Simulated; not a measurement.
# Collinear magnetic orders of CeSi2Ir2, part 2 of 2

Aim: find out whether CeSi2Ir2 carries moments, and which collinear order costs least.

Plane-wave spin-polarised DFT; first run at PBE with U = 6 eV on Ce f; each input names its own settings.

So far. Step 2 (Order 1, typed as ferro +): The run ends ferromagnetic, with moments up to 0.993 μB.

In doubt: a part-filled 4f shell, where there is one, can sit in one of many states (step 3), so energies may not be the lowest and differences between runs may mislead.

### 3. Run 2 (antiferro q=(1/2,1/2,1/2) +−)

Level of this step: PBE with U = 6 eV on Ce f; plane-wave spin-polarised DFT, collinear, default PAW files, self-consistent single point.

Wavevectors q are in fractions of the reciprocal vectors of the first cell as typed.

Now an order with opposed moments, at the same cutoff and smearing.

The cell is doubled to 10 atoms to hold this order.

Contents of input.yaml:

```yaml
crystal:
  lattice:
    - [-4.0882, 4.0882, 10.1696]
    - [0.0, 0.0, 10.1696]
    - [0.0, 4.0882, 0.0]
  atoms:
    - { symbol: Ce, position: [0.0, 0.0, 0.0], spin: 1.0 }
    - { symbol: Ce, position: [0.5, 0.0, 0.0], spin: -1.0 }
    - { symbol: Si, position: [0.0, 0.3758, 0.0] }
    - { symbol: Si, position: [0.5, 0.3758, 0.0] }
    - { symbol: Si, position: [0.0, 0.6242, 0.0] }
    - { symbol: Si, position: [0.5, 0.6242, 0.0] }
    - { symbol: Ir, position: [0.0, 0.25, 0.5] }
    - { symbol: Ir, position: [0.5, 0.25, 0.5] }
    - { symbol: Ir, position: [0.5, 0.75, 0.5] }
    - { symbol: Ir, position: [0.0, 0.75, 0.5] }
magnetization:
  spin_polarized: true
kpoints:
  mp_grid: { grid: [8, 16, 16] }
hamiltonian:
  xc: pbe
  hubbard: { sites: [{ species: Ce, l: f, u_eff: 6.0 }] }
scf:
  occupations: { method: fermi_dirac, width: 0.05 }
  lower_state_search: "off"
checkpoint:
  write: ground.run
  compress: false
  write_wavefunctions: false
  write_every: 100000
```

Started as:

```bash
dft run input.yaml --threads 4 --pin off --max-ram 8192MiB --backend cpu --events-out ev --progress --plain --runs-dir out
```

Numbers of over 12 decimals in the logs are rounded to 6 here.

The program printed:

```text
[...]
Crystal: 10 atoms, lattice volume = 169.968 Å³
Basis set: ecut = 420 eV, 3329 PW (Γ), FFT grids on a1−a2−a3, a2, a3
Bands: 66, of which v1, the nominal top of the filled ones, is band 54 counted from 1 (53 counted from 0)
Symmetry: 16 space group operations
[...]
k-points: 205 of 2048
[...]
Starting moments: Σ|m| = 2 μB on 2 of 10 sites
Starting magnetic order: antiferromagnet; a translation exchanges its spin sublattices: spin-degenerate at every k-point
[...]
SCF iter   1: F=—  HF=-63452.159847 eV  |F-HF|=—  |Δ(HF+E_count)|=         —  Δρ=7.84e-2 (↑7.84e-2 ↓7.84e-2)  dr2=2.72e1  dr2_m=3.82e-1  M=0.000 μB ∫|m|=0.343 μB  β_m=0.30  ethr=3.10e-3  ⟨swp⟩=7.3  Hψ=62867  notcnv=0  defer=61
[...]
SCF iter  22: F=-63444.167231 eV  HF=-63444.167231 eV  |F-HF|=9.97e-10  |Δ(HF+E_count)|=   2.90e-8  Δρ=1.82e-6 (↑1.82e-6 ↓1.82e-6)  dr2=1.59e-8  dr2_m=2.99e-9  M=0.000 μB ∫|m|=2.264 μB  ethr=9.26e-11  ⟨swp⟩=19.6  Hψ=101513  notcnv=0
SCF 1, on 66 bands, converged in 22 iterations: F = -63444.167231 eV; the run's SCF on all bands comes behind
[...]
SCF converged after 22 iterations
Magnetization: 0.0000 μB (54.0000 up, 54.0000 down)
Absolute magnetization: 2.2386 μB (∫|ρ↑−ρ↓|, with the PAW one-centre terms)
[...]
Per-site moments (μB) at R_I (Å): [(0.994139, 1.301306), (-0.994139, 1.301306), (0.000423339, 0.994719), (-0.000423339, 0.994719), (0.000423339, 0.994719), (-0.000423339, 0.994719), (2.277209659997624e-17, 0.994719), (4.782984646334872e-18, 0.994719), (-2.485358073827516e-16, 0.994719), (2.0886374777240032e-16, 0.994719)]
Free energy (F): -63444.167231 eV
[...]
Internal energy: -63444.134444 eV  (E = F + TS)
E sigma→0 (E₀):  -63444.150838 eV
Entropy (-TS):   -0.032787 eV (-3.279 meV/atom)
Fermi energy:    17.098345 eV
[...]
--- Band table (eV; the first three rows and the last of 410) ---
  k-point 0 ↑: bands = [... 50 lower, 16.2629, 16.6707, 16.8707, 16.8707, 17.7302, 17.7304, 18.7257, 19.1473, ... 8 higher]
  k-point 1 ↑: bands = [... 50 lower, 16.1941, 16.2578, 16.4700, 17.2978, 17.8021, 17.8920, 18.5207, 18.8078, ... 8 higher]
  k-point 2 ↑: bands = [... 50 lower, 15.7652, 15.8978, 16.2805, 17.7547, 17.8219, 17.9559, 18.0568, 18.9915, ... 8 higher]
  k-point 204 ↓: bands = [... 50 lower, 15.5151, 15.6920, 15.6920, 15.7031, 15.7031, 18.1870, 18.1870, 18.1877, ... 8 higher]
Bands: 73, of which v1, the nominal top of the filled ones, is band 54 counted from 1 (53 counted from 0)
[...]
SCF iter   1: F=—  HF=-63444.167234 eV  |F-HF|=—  |Δ(HF+E_count)|=         —  Δρ=1.83e-6 (↑1.83e-6 ↓1.83e-6)  dr2=1.57e-8  dr2_m=2.98e-9  M=0.000 μB ∫|m|=2.264 μB  β_m=0.30  ethr=1.78e-7  ⟨swp⟩=4.6  Hψ=109319  notcnv=0
eigensolver tolerance schedule: the retry pair's looser diagonalisation over-reported the residual by 12215.61 of it (diagonalisation noise at 2.34 of the residual, at the tolerance the schedule requests for it); recorded, not acted on — ethr = c·dr2/N_el stays at c = 1.0e-1
[...]
SCF iter   2: F=—  HF=-63444.167231 eV  |F-HF|=—  |Δ(HF+E_count)|=   2.86e-6  Δρ=1.51e-6 (↑1.51e-6 ↓1.51e-6)  dr2=1.17e-8  dr2_m=2.10e-9  M=0.000 μB ∫|m|=2.264 μB  β_m=0.65  ethr=1.46e-11  ⟨swp⟩=10.9  Hψ=67243  notcnv=0
SCF iter   3: F=-63444.167231 eV  HF=-63444.167231 eV  |F-HF|=8.73e-10  |Δ(HF+E_count)|=   8.73e-9  Δρ=5.96e-7 (↑5.96e-7 ↓5.96e-7)  dr2=2.14e-9  dr2_m=1.77e-10  M=0.000 μB ∫|m|=2.264 μB  ethr=1.09e-11  ⟨swp⟩=1.7  Hψ=39058  notcnv=0
SCF 2 converged in 3 iterations: F = -63444.167231 eV  dr2 = 2.14e-9
SCF converged after 25 iterations (22 of them on 66 bands)
Magnetization: 0.0000 μB (54.0000 up, 54.0000 down)
Absolute magnetization: 2.2384 μB (∫|ρ↑−ρ↓|, with the PAW one-centre terms)
[...]
Per-site moments (μB) at R_I (Å): [(0.994121, 1.301306), (-0.994121, 1.301306), (0.000428701, 0.994719), (-0.000428701, 0.994719), (0.000428701, 0.994719), (-0.000428701, 0.994719), (1.441899212396369e-16, 0.994719), (-1.5872280864621988e-16, 0.994719), (-2.708850370821334e-16, 0.994719), (2.316291816684757e-16, 0.994719)]
Free energy (F): -63444.167231 eV
[...]
Internal energy: -63444.134442 eV  (E = F + TS)
E sigma→0 (E₀):  -63444.150837 eV
Entropy (-TS):   -0.032789 eV (-3.279 meV/atom)
Fermi energy:    17.098345 eV
[...]
--- Band table (eV; the first three rows and the last of 410) ---
  k-point 0 ↑: bands = [... 50 lower, 16.2629, 16.6707, 16.8707, 16.8707, 17.7303, 17.7304, 18.7257, 19.1473, ... 15 higher]
  k-point 1 ↑: bands = [... 50 lower, 16.1941, 16.2578, 16.4700, 17.2978, 17.8021, 17.8921, 18.5206, 18.8078, ... 15 higher]
  k-point 2 ↑: bands = [... 50 lower, 15.7652, 15.8978, 16.2805, 17.7547, 17.8219, 17.9559, 18.0568, 18.9915, ... 15 higher]
  k-point 204 ↓: bands = [... 50 lower, 15.5152, 15.6920, 15.6920, 15.7031, 15.7031, 18.1870, 18.1870, 18.1877, ... 15 higher]
Occupation matrices written to <dir>
```

The job ended after 4.6 min (4 threads of Arm Neoverse V1, shared host; peak memory 3.7 GiB; 18 min of CPU time).

Site moment by atom:

| atom | site moment (μB) |
| --- | --- |
| Ce1 | 0.994 |
| Ce2 | -0.994 |
| Si3 | 0.000 |
| Si4 | 0.000 |
| Si5 | 0.000 |
| Si6 | 0.000 |
| Ir7 | 0.000 |
| Ir8 | 0.000 |
| Ir9 | 0.000 |
| Ir10 | 0.000 |

The run ends antiferromagnetic, with moments up to 0.994 μB, 39.6 meV an atom below the first run in free energy.

### 4. Start 3: antiferro q=(0,0,1/2) +−

The cell is doubled to 10 atoms to hold this order.

This run holds the same structure in another cell (a 11.698 → 5.849 Å, b 10.170 → 5.849 Å, c 4.088 → 11.698 Å, α 90.0 → 139.1°, β 69.5 → 139.1°, γ 29.6 → 59.2°).

input.yaml, the sections that differ from step 3:

```yaml
crystal:
  lattice:
    - [-2.0441, 2.0441, 5.0848]
    - [2.0441, -2.0441, 5.0848]
    - [4.0882, 4.0882, -10.1696]
  atoms:
    - { symbol: Ce, position: [0.0, 0.0, 0.0], spin: 1.0 }
    - { symbol: Ce, position: [0.0, 0.0, 0.5], spin: -1.0 }
    - { symbol: Si, position: [0.3758, 0.3758, 0.0] }
    - { symbol: Si, position: [0.3758, 0.3758, 0.5] }
    - { symbol: Si, position: [0.6242, 0.6242, 0.0] }
    - { symbol: Si, position: [0.6242, 0.6242, 0.5] }
    - { symbol: Ir, position: [0.75, 0.25, 0.25] }
    - { symbol: Ir, position: [0.75, 0.25, 0.75] }
    - { symbol: Ir, position: [0.25, 0.75, 0.25] }
    - { symbol: Ir, position: [0.25, 0.75, 0.75] }
kpoints:
  mp_grid: { grid: [16, 16, 8] }
# magnetization, hamiltonian, scf, checkpoint: as in step 3
```

The program printed:

```text
basis.fft_grid_basis auto: the FFT boxes are laid along the combinations [[1, 1, 1], [0, 1, 0], [-1, 1, 0]] of the cell's own vectors, 5.782, 5.849 and 5.782 Å long. The dense box has 40×40×40 points. Along the cell's own vectors, as sized, it would have 40×40×80, 2.00 times as many. basis.fft_grid_basis: typed keeps the cell's own vectors: state it where this run's energies or levels are differenced outside the engine with another run's, or held beside a run that keeps those vectors.
[...]
SCF iter  25: F=—  HF=-63444.165160 eV  |F-HF|=—  |Δ(HF+E_count)|=   1.86e-5  Δρ=6.93e-5 (↑6.93e-5 ↓6.93e-5)  dr2=2.00e-5  dr2_m=3.57e-6  M=0.000 μB ∫|m|=2.180 μB  β_m=0.93  ethr=9.47e-8  ⟨swp⟩=2.4  Hψ=36161  notcnv=0  defer=1301
SCF iter  26: F=—  HF=-63444.165160 eV  |F-HF|=—  |Δ(HF+E_count)|=   8.27e-8  Δρ=3.69e-6 (↑3.69e-6 ↓3.69e-6)  dr2=7.66e-8  dr2_m=5.31e-9  M=0.000 μB ∫|m|=2.180 μB  β_m=0.96  ethr=9.26e-11  ⟨swp⟩=20.1  Hψ=189492  notcnv=0
Error: SIGTERM received: cancelled by the caller after 26 completed SCF iterations
```

The job ended after 6.2 min (4 threads; peak memory 5.2 GiB).

Residual by cycle:

cycle, log10 residual and a bar from the least value:
```
        1        1.4 #########################
        3        3.0 ##############################
        6        2.8 #############################
        8        2.8 #############################
       10        2.0 ###########################
       12        1.5 ##########################
       15        0.7 #######################
       17        0.5 #######################
       19       -0.6 ###################
       21       -2.0 ###############
       24       -4.0 #########
       26       -7.1
```

The run was cut off at its time limit.

After 26 cycles the residual stands at 7.7e-8.

The program's message: “Error: SIGTERM received: cancelled by the caller after 26 completed SCF iterations”

### 5. Order 4, typed as antiferro q=(0,1/2,0) +−

The cell is doubled to 10 atoms to hold this order.

This run holds the same structure in another cell (a 11.698 → 5.849 Å, b 10.170 → 11.698 Å, c 4.088 → 5.849 Å, α 90.0 → 139.1°, β 69.5 → 139.1°, γ 29.6 → 59.2°).

input.yaml, the sections that differ from step 4:

```yaml
crystal:
  lattice:
    - [-2.0441, 2.0441, 5.0848]
    - [4.0882, -4.0882, 10.1696]
    - [2.0441, 2.0441, -5.0848]
  atoms:
    - { symbol: Ce, position: [0.0, 0.0, 0.0], spin: 1.0 }
    - { symbol: Ce, position: [0.0, 0.5, 0.0], spin: -1.0 }
    - { symbol: Si, position: [0.3758, 0.1879, 0.0] }
    - { symbol: Si, position: [0.3758, 0.6879, 0.0] }
    - { symbol: Si, position: [0.6242, 0.3121, 0.0] }
    - { symbol: Si, position: [0.6242, 0.8121, 0.0] }
    - { symbol: Ir, position: [0.75, 0.125, 0.5] }
    - { symbol: Ir, position: [0.75, 0.625, 0.5] }
    - { symbol: Ir, position: [0.25, 0.375, 0.5] }
    - { symbol: Ir, position: [0.25, 0.875, 0.5] }
kpoints:
  mp_grid: { grid: [16, 8, 16] }
# magnetization, hamiltonian, scf, checkpoint: as in step 4
```

The program printed:

```text
basis.fft_grid_basis auto: the FFT boxes are laid along the combinations [[1, 0, 1], [0, 1, 2], [0, 0, 1]] of the cell's own vectors, 4.088, 8.176 and 5.849 Å long. The dense box has 30×60×40 points. Along the cell's own vectors, as sized, it would have 40×80×40, 1.78 times as many. Of the 4 symmetry operations that the crystal satisfies within crystal.symmetry.tolerance (time reversal apart; of a slab, those that ke [...]
[...]
SCF iter   9: F=—  HF=-63438.773896 eV  |F-HF|=—  |Δ(HF+E_count)|=   5.58e-1  Δρ=2.13e-2 (↑2.13e-2 ↓2.13e-2)  dr2=3.35e-1  dr2_m=5.81e-1  M=0.000 μB ∫|m|=2.819 μB  β_m=0.30  ethr=4.85e-4  ⟨swp⟩=10.0  Hψ=117373  notcnv=0  defer=2268
SCF iter  10: F=—  HF=-63440.835503 eV  |F-HF|=—  |Δ(HF+E_count)|=    2.06e0  Δρ=2.37e-2 (↑2.37e-2 ↓2.37e-2)  dr2=1.64e0  dr2_m=5.12e-1  M=0.000 μB ∫|m|=2.208 μB  β_m=0.30  ethr=3.10e-4  ⟨swp⟩=9.7  Hψ=101154  notcnv=0  defer=2359
SCF iter  11: F=—  HF=-63442.454284 eV  |F-HF|=—  |Δ(HF+E_count)|=    1.62e0  Δρ=1.53e-2 (↑1.53e-2 ↓1.53e-2)  dr2=7.29e-1  dr2_m=1.81e-1  M=0.000 μB ∫|m|=2.207 μB  β_m=0.30  ethr=3.10e-4  ⟨swp⟩=7.8  Hψ=89972  notcnv=0  defer=2078
```

Wall time 6.3 min (4 threads); peak memory 7.1 GiB.

Residual by cycle:

cycle, log10 residual and a bar from the least value:
```
        1        1.4 #################
        2        1.2 ##############
        3        3.0 ##############################
        4        2.8 ############################
        5        2.0 #####################
        6       -0.3 ##
        7        1.1 ##############
        8        1.1 ##############
        9       -0.5 
       10        0.2 ######
       11       -0.1 ###
```

The run was cut off at its time limit.

After 11 cycles the residual stands at 0.73.

### 6. Ranking

Lowest of the starts tried; no proof of the ground state. Ranking, by row:

| typed order | final state | order kept | energy over the lowest (meV an atom) | energy (meV a magnetic atom) | largest moment (μB) | net moment (μB a cell) | atoms |
| --- | --- | --- | --- | --- | --- | --- | --- |
| antiferro q=(1/2,1/2,1/2) +- | antiferromagnetic | yes | 0 | 0 | 0.994 | 0 | 10 |
| ferro + | ferromagnetic | yes | 39.59 | 197.9 | 0.993 | 1.039 | 5 |

### 7. What came out

| Property | Result |
| --- | --- |
| lowest state found | antiferromagnetic (typed antiferro q=(1/2,1/2,1/2) +−) |
| largest site moment in that state | 0.994 μB |
| net moment a cell in that state | 0 μB |
| next state | ferromagnetic, 198 meV a magnetic atom higher |

**Reading.** Of the runs that finished, the antiferromagnetic state from the start «antiferro q=(1/2,1/2,1/2) +−» lies lowest, with moments up to 0.994 μB, 198 meV a magnetic atom below the next, a ferromagnetic state. The moments on Ce change by no more than 1 % between the orders, so they keep their size. Not in the ranking, since the run did not finish: «antiferro q=(0,0,1/2) +−» and «antiferro q=(0,1/2,0) +−».

**Limits.** Only free energies at a smearing of 0.05 eV are compared; with states at the Fermi level the differences shift at zero width. Only 2 distinct end states were reached, which is no proof of the ground state: further patterns and wavevectors are not in the ranking. The cell is a database entry; whether it is the phase that this substance takes at low temperature was not checked, so the results belong to this structure alone. The program's own search for lower states was off in the run that this rests on. Compounds of Ce, Sm and Yb can be of mixed valence; a U then imposes a local moment that the real crystal need not have. The orders lie much further apart than the couplings allow: they ended in unlike orbital states under U, so the ranking is not one of magnetic orders alone and the state may not be the lowest. Open f shells have many stationary orbital fillings and no spin–orbit coupling acts here, so the state need not be the lowest and spin-only moments miss the orbital part.

[Logs and program files are shortened in this print: banners, set-up blocks, solver, clock and traceback lines can be left out without a mark of their own.]

[Logs are printed without paths, hosts, clocks, repeated set-up lines and the standing remarks that a program may print on its own settings, such as how far it seeks lower states.]

[Hosts, paths, dates, database ids (printed as entryN), source tags and the programs' standing remarks are cut or masked in the printed files.]

[Where a cell is said to come from a database of computed structures, the database is the Materials Project.]
